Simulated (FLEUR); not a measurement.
# Magnetic state of GdTe from several starts

A self-consistent run ends on one state, which hangs on the start. Several orders of GdTe are started in FLEUR and their energies compared.

Program: FLEUR MaX-R8.1. Level of theory: LDA (VWN) with U = 4.02 eV, J = 0.7 eV on Gd f; all-electron FLAPW, Dirac cores, scalar-relativistic bands. Results are calculated unless marked as measured.

## 1. The structure

Symmetry: Fm-3m, No. 225, cubic system. The conventional cell has a = 6.226 Å, b = 6.226 Å, c = 6.226 Å, α = 90.00°, β = 90.00°, γ = 90.00°. Nearest to Gd lie 6 Te at 3.11 Å. Nearest to Te lie 6 Gd at 3.11 Å. Farther neighbours and most contacts between anions are not listed.

The cell comes from a database of computed structures and need not be the stable phase.

## 2. Start 1: ferro +

The parallel start is the test of whether parallel moments hold. A Hubbard U acts on the open shell, since semilocal functionals spread its electrons too much.

The file n_mmp_mat seeds the f occupations with whole cubic orbitals by Hund's first rule, so that the U acts from the first pass. inpgen writes inp.xml from crystal.txt; cutoffs, mixing, functional, smearing and local orbitals are then set in the file. The k list default-1 (kpts.xml, not shown) is a Γ-centred 6×6×6 mesh; where the ranks do not divide the number of points, some are split in two of half the weight.

Input file inp.xml:

```
<?xml version="1.0" encoding="UTF-8" standalone="no"?>
<fleurInput fleurInputVersion="0.39">
   <comment>
      GdTe
   </comment>
   <calculationSetup>
      <cutoffs Kmax="3.6" Gmax="10.8" GmaxXC="10.8" numbands="0"/>
      <scfLoop itmax="130" minDistance="0.0001" maxIterBroyd="15" imix="Anderson" alpha="0.05" precondParam="0.0" spinf="2.0" sdNocoIR="T"/>
      <coreElectrons ctail="T" frcor="F" kcrel="0" coretail_lmax="0"/>
      <xcFunctional name="vwn" relativisticCorrections="F"/>
      <magnetism jspins="2"/>
      <soc l_soc="F" theta="0.0" phi="0.0" spav="F"/>
      <expertModes spex="0" secvar="F"/>
      <geometryOptimization l_f="F" forcealpha="1.0" forcemix="BFGS" epsdisp="0.00001" epsforce="0.00001"/>
      <ldaU l_linMix="F" mixParam="0.05" spinf="1.0"/>
   </calculationSetup>
   <cell>
      <bzIntegration valenceElectrons="34.0" mode="hist" fermiSmearingEnergy="0.00293995">
         <kPointListSelection listName="default-1"/>
         <xi:include xmlns:xi="http://www.w3.org/2001/XInclude" href="kpts.xml"> </xi:include>
      </bzIntegration>
      <xi:include xmlns:xi="http://www.w3.org/2001/XInclude" href="sym.xml"> </xi:include>
      <bulkLattice scale="1.0">
         <bravaisMatrix>
            <row-1>    0.0000000000000000     5.8825827481224611     5.8825827481224611</row-1>
            <row-2>    5.8825827481224611     0.0000000000000000     5.8825827481224611</row-2>
            <row-3>    5.8825827481224611     5.8825827481224611     0.0000000000000000</row-3>
         </bravaisMatrix>
      </bulkLattice>
   </cell>
   <atomSpecies>
      <species name="Gadolinium7.000" element="Gd" atomicNumber="64">
         <mtSphere radius="2.8" gridPoints="925" logIncrement="0.014"/>
         <atomicCutoffs lmax="10" lnonsphr="8"/>
         <electronConfig flipSpins="F">
            <coreConfig>(1s1/2) (2s1/2) (2p1/2) (2p3/2) (3s1/2) (3p1/2) (3p3/2) (4s1/2) (3d3/2) (3d5/2) (4p1/2) (4p3/2) (4d3/2) (4d5/2)</coreConfig>
            <valenceConfig>(5s1/2) (5p1/2) (5p3/2) (6s1/2) (4f5/2) (4f7/2) (5d3/2) (5d5/2)</valenceConfig>
            <stateOccupation state="(4f5/2)" spinUp="2.5" spinDown="0.5"/>
            <stateOccupation state="(4f7/2)" spinUp="4.0" spinDown="0.0"/>
            <stateOccupation state="(5d3/2)" spinUp="0.4" spinDown="0.0"/>
            <stateOccupation state="(5d5/2)" spinUp="0.6" spinDown="0.0"/>
         </electronConfig>
         <energyParameters s="6" p="6" d="5" f="4"/>
         <ldaU l="3" U="4.02" J="0.7" l_amf="F"/>
         <lo type="SCLO" l="0" n="5" eDeriv="0"/>
         <lo type="SCLO" l="1" n="5" eDeriv="0"/>
      </species>
      <species name="Tellurium (Te)" element="Te" atomicNumber="52">
         <mtSphere radius="2.8" gridPoints="925" logIncrement="0.014"/>
         <atomicCutoffs lmax="10" lnonsphr="8"/>
         <electronConfig flipSpins="F">
            <coreConfig>(1s1/2) (2s1/2) (2p1/2) (2p3/2) (3s1/2) (3p1/2) (3p3/2) (4s1/2) (3d3/2) (3d5/2) (4p1/2) (4p3/2)</coreConfig>
            <valenceConfig>(5s1/2) (4d3/2) (4d5/2) (5p1/2) (5p3/2)</valenceConfig>
            <stateOccupation state="(5p1/2)" spinUp="0.666667" spinDown="0.666667"/>
            <stateOccupation state="(5p3/2)" spinUp="1.333333" spinDown="1.333333"/>
         </electronConfig>
         <energyParameters s="5" p="5" d="5" f="4"/>
         <lo type="SCLO" l="2" n="4" eDeriv="0"/>
      </species>
   </atomSpecies>
   <atomGroups>
      <atomGroup species="Gadolinium7.000">
         <relPos label="                   1">.0000000000 .0000000000 .0000000000</relPos>
         <force calculate="T" relaxXYZ="TTT"/>
      </atomGroup>
      <atomGroup species="Tellurium (Te)">
         <relPos label="                   2">1.000/2.000 1.000/2.000 1.000/2.000</relPos>
         <force calculate="T" relaxXYZ="TTT"/>
      </atomGroup>
   </atomGroups>
   <output dos="F" band="F" slice="F">
      <bandDOS minEnergy="-.5*Htr" maxEnergy="0.5*Htr" sigma="0.015" storeEVData="T"/>
      <plotting iplot="0" polar="F">
         <plot TwoD="T" vec1="  1.0  0.0  0.0" vec2="  0.0  1.0  0.0" vec3="  0.0  0.0  1.0" zero="  0.0  0.0  0.0" file="plot"/>
      </plotting>
      <moessbauerParams electricFieldGradient="F" isomerShift="F" coreHyperfine="F" valenceHyperfine="F"/>
   </output>
</fleurInput>
```

Input file crystal.txt:

```
GdTe
&input film=F cartesian=F /
0.00000000000  3.11292873160  3.11292873160
3.11292873160  0.00000000000  3.11292873160
3.11292873160  3.11292873160  0.00000000000
1.8897261246
1.0 1.0 1.0

2
64 0.00000000000  0.00000000000  0.00000000000 : 7.000
52 0.50000000000  0.50000000000  0.50000000000

&kpt div1=6 div2=6 div3=6 gamma=T /
```

Command:

```console
$ OMP_NUM_THREADS=1 inpgen -f crystal.txt > inpgen.log  # inp.xml is then edited as shown
$ OMP_NUM_THREADS=1 mpirun -n 4 fleur_MPI > fleur.log
```

Log:

```text
Welcome to FLEUR        (www.flapw.de)
      MaX-Release 8.1          (www.max-centre.eu)

 ========== k-point set info ==========
 Selected k-point list: default-1
 k-point list type: mesh
 6 x 6 x 6
 Number of k points: 16

 ------------Calculation Setup---------------------------
 Number of MPI-tasks      :            4
 Number of PE/node        :            4
 Number of OMP-threads    :            1
 k-points in parallel     :            4
 pe's per k-point         :            1
 No of k-point loops      :            4
 Eigenvalue solver        :       lapack
 Number of basis functions:          352
 Approximate size of matrices (H+S) per k-point:         0.002 GB
 --------------------------------------------------------
 Iteration:     1   Distance:      17.94793621 me/bohr^3
 Iteration:     2   Distance:      17.16670256 me/bohr^3
 Iteration:     3   Distance:       2.03822239 me/bohr^3
 Iteration:     4   Distance:       1.56524702 me/bohr^3
 Iteration:     5   Distance:       0.63581653 me/bohr^3
 Iteration:     6   Distance:       0.46628196 me/bohr^3
 Iteration:     7   Distance:       0.42999053 me/bohr^3
 Iteration:     8   Distance:       0.21437216 me/bohr^3
 Iteration:     9   Distance:       0.13335468 me/bohr^3
 Iteration:    10   Distance:       0.06539795 me/bohr^3
 Iteration:    11   Distance:       0.02686848 me/bohr^3
 Iteration:    12   Distance:       0.01094537 me/bohr^3
 Iteration:    13   Distance:       0.00387590 me/bohr^3
 Iteration:    14   Distance:       0.00402864 me/bohr^3
 Iteration:    15   Distance:       0.00030340 me/bohr^3
 Iteration:    16   Distance:       0.00027082 me/bohr^3
 Iteration:    17   Distance:       0.00021866 me/bohr^3
 Iteration:    18   Distance:       0.00004754 me/bohr^3

 ********************************************************************
 Run finished successfully
 Stop message:
   all done
 ********************************************************************

--- out.xml (last complete iteration) ---
<iteration numberForCurrentRun="   18" overallNumber="   18">
         [... left out ...]
         <bandgap value="0.0000000000" units="eV"/>
         <sumValenceSingleParticleEnergies value="-14.7833479990" units="Htr"/>
         <FermiEnergy value="0.3253618951" units="Htr"/>
         <valenceDensity>
            <mtCharges spin="1">
               <mtCharge atomType="1" total="11.5353078" s="1.0662176" p="2.9794442" d="0.5160743" f="6.9710386"/>
               <mtCharge atomType="2" total="7.3558431" s="0.8099109" p="1.4928378" d="5.0433839" f="0.0074939"/>
            </mtCharges>
            <mtCharges spin="2">
               <mtCharge atomType="1" total="4.4764447" s="1.0577574" p="2.9575886" d="0.3609597" f="0.0975758"/>
               <mtCharge atomType="2" total="7.3879326" s="0.8135178" p="1.5332781" d="5.0340815" f="0.0055424"/>
            </mtCharges>
            <spinDependentCharge spin="1" total="20.5623203" interstitial="1.6711694" mtSpheres="18.8911509"/>
            <spinDependentCharge spin="2" total="13.4376797" interstitial="1.5733025" mtSpheres="11.8643773"/>
            <totalCharge value="34.0000000000"/>
         </valenceDensity>
         [... left out ...]
         <allElectronCharges>
            <spinDependentCharge spin="1" total="61.5623203" interstitial="1.6712419" mtSpheres="59.8910784"/>
            <spinDependentCharge spin="2" total="54.4376797" interstitial="1.5733761" mtSpheres="52.8643036"/>
            <totalCharge value="115.9999999822"/>
         </allElectronCharges>
         <magneticMomentsInMTSpheres units="muBohr">
            <globalMagMoment atomType="1" vec="0.00000   0.00000   7.05886"/>
            <localMagMoment atomType="1" vec="0.00000   0.00000   7.05886"/>
            <globalMagMoment atomType="2" vec="0.00000   0.00000  -0.03209"/>
            <localMagMoment atomType="2" vec="0.00000   0.00000  -0.03209"/>
         </magneticMomentsInMTSpheres>
         <moessbauerParams unitsHFF="kG" unitsIS="e/bohr^3" unitsEFG="Htr/bohr^2">
         </moessbauerParams>
         <totalEnergy value="   -18064.4423817239" units="Htr">
            <sumOfEigenvalues value="   -11060.6325588850">
               <coreElectrons value="-11045.8492108860"/>
               <valenceElectrons value="-14.7833479990"/>
            </sumOfEigenvalues>
            <densityCoulombPotentialIntegral value="-29982.8019323558"/>
            <densityEffectivePotentialIntegral value="-30531.2331990843"/>
            <chargeDenXCDenIntegral value="-413.3945631432"/>
            <FockExchangeEnergyValence value="0.0000000000"/>
            <FockExchangeEnergyCore value="0.0000000000"/>
            <atomTypeDependentContributions atomType="1">
               <electronNucleiInteractionDifferentMTs value="13836.4414084804"/>
               <MadelungTerm value="-30.2851308851"/>
            </atomTypeDependentContributions>
            <atomTypeDependentContributions atomType="2">
               <electronNucleiInteractionDifferentMTs value="8244.5447178750"/>
               <MadelungTerm value="-19.3998306783"/>
            </atomTypeDependentContributions>
            <dftUCorrection value="-0.4235953167"/>
            <tkbTimesEntropy value="0.0010000273"/>
            <freeEnergy value="-18064.4433817512"/>
            <extrapolationTo0K value="-18064.4428817375"/>
         </totalEnergy>
         <ldaUDensityMatrix>
            <densityMatrixFor spin="1" atomType="1" uIndex="1" l="3" U="4.02000000" J="0.70000000">
               (+0.99627,+0.00000) (+0.00000,+0.00000) (+0.00000,+0.00000) (+0.00000,+0.00000) (+0.00080,+0.00000) (+0.00000,+0.00000) (+0.00000,+0.00000)
               (+0.00000,+0.00000) (+0.99495,+0.00000) (+0.00000,+0.00000) (+0.00000,+0.00000) (+0.00000,+0.00000) (+0.00028,+0.00000) (+0.00000,+0.00000)
               (+0.00000,+0.00000) (+0.00000,+0.00000) (+0.99585,+0.00000) (+0.00000,+0.00000) (+0.00000,+0.00000) (+0.00000,+0.00000) (+0.00080,+0.00000)
               (+0.00000,+0.00000) (+0.00000,+0.00000) (+0.00000,+0.00000) (+0.99689,+0.00000) (+0.00000,+0.00000) (+0.00000,+0.00000) (+0.00000,+0.00000)
               (+0.00080,+0.00000) (+0.00000,+0.00000) (+0.00000,+0.00000) (+0.00000,+0.00000) (+0.99585,+0.00000) (+0.00000,+0.00000) (+0.00000,+0.00000)
               (+0.00000,+0.00000) (+0.00028,+0.00000) (+0.00000,+0.00000) (+0.00000,+0.00000) (+0.00000,+0.00000) (+0.99495,+0.00000) (+0.00000,+0.00000)
               (+0.00000,+0.00000) (+0.00000,+0.00000) (+0.00080,+0.00000) (+0.00000,+0.00000) (+0.00000,+0.00000) (+0.00000,+0.00000) (+0.99627,+0.00000)
            </densityMatrixFor>
            <densityMatrixFor spin="2" atomType="1" uIndex="1" l="3" U="4.02000000" J="0.70000000">
               (+0.01604,+0.00000) (+0.00000,+0.00000) (+0.00000,+0.00000) (+0.00000,+0.00000) (+0.00532,+0.00000) (+0.00000,+0.00000) (+0.00000,+0.00000)
               (+0.00000,+0.00000) (+0.00938,+0.00000) (+0.00000,+0.00000) (+0.00000,+0.00000) (+0.00000,+0.00000) (-0.00022,+0.00000) (+0.00000,+0.00000)
               (+0.00000,+0.00000) (+0.00000,+0.00000) (+0.01329,+0.00000) (+0.00000,+0.00000) (+0.00000,+0.00000) (+0.00000,+0.00000) (+0.00532,+0.00000)
               (+0.00000,+0.00000) (+0.00000,+0.00000) (+0.00000,+0.00000) (+0.02016,+0.00000) (+0.00000,+0.00000) (+0.00000,+0.00000) (+0.00000,+0.00000)
               (+0.00532,+0.00000) (+0.00000,+0.00000) (+0.00000,+0.00000) (+0.00000,+0.00000) (+0.01329,+0.00000) (+0.00000,+0.00000) (+0.00000,+0.00000)
               (+0.00000,+0.00000) (-0.00022,+0.00000) (+0.00000,+0.00000) (+0.00000,+0.00000) (+0.00000,+0.00000) (+0.00938,+0.00000) (+0.00000,+0.00000)
               (+0.00000,+0.00000) (+0.00000,+0.00000) (+0.00532,+0.00000) (+0.00000,+0.00000) (+0.00000,+0.00000) (+0.00000,+0.00000) (+0.01604,+0.00000)
            </densityMatrixFor>
         </ldaUDensityMatrix>
         <ldaUDensityMatrixConvergence>
            <distance spin="1" distance="0.000000"/>
            <distance spin="2" distance="0.000001"/>
         </ldaUDensityMatrixConvergence>
         <densityConvergence units="me/bohr^3">
            <chargeDensity spin="1" distance="0.0000281355"/>
            <chargeDensity spin="2" distance="0.0000237337"/>
            <overallChargeDensity distance="0.0000475434"/>
            <spinDensity distance="0.0000211993"/>
         </densityConvergence>
      </iteration>
```

Elapsed: 11 s, on 4 MPI ranks of Arm Neoverse V2, shared host; peak memory 0.22 GiB; 45 s of CPU time.

This step gave:

```
free energy                                                       : -491558.5462 eV
program's band gap on this mesh (in a metal only a level spacing) : 0 eV
magnetization                                                     : 7.125 μB
final state                                                       : ferromagnetic
largest moment                                                    : 7.059 μB
```

After 18 cycles the largest moment stands at 7.06 μB.

(Continued in part 2 of 2.)

[Logs and program files are shortened in this print: banners, set-up blocks, solver, clock and traceback lines can be left out without a mark of their own.]

[Logs are printed without paths, hosts, clocks, repeated set-up lines and the standing remarks that a program may print on its own settings, such as how far it seeks lower states.]

[Hosts, paths, dates, database ids (printed as entryN), source tags and the programs' standing remarks are cut or masked in the printed files.]

[Where a cell is said to come from a database of computed structures, the database is the Materials Project.]
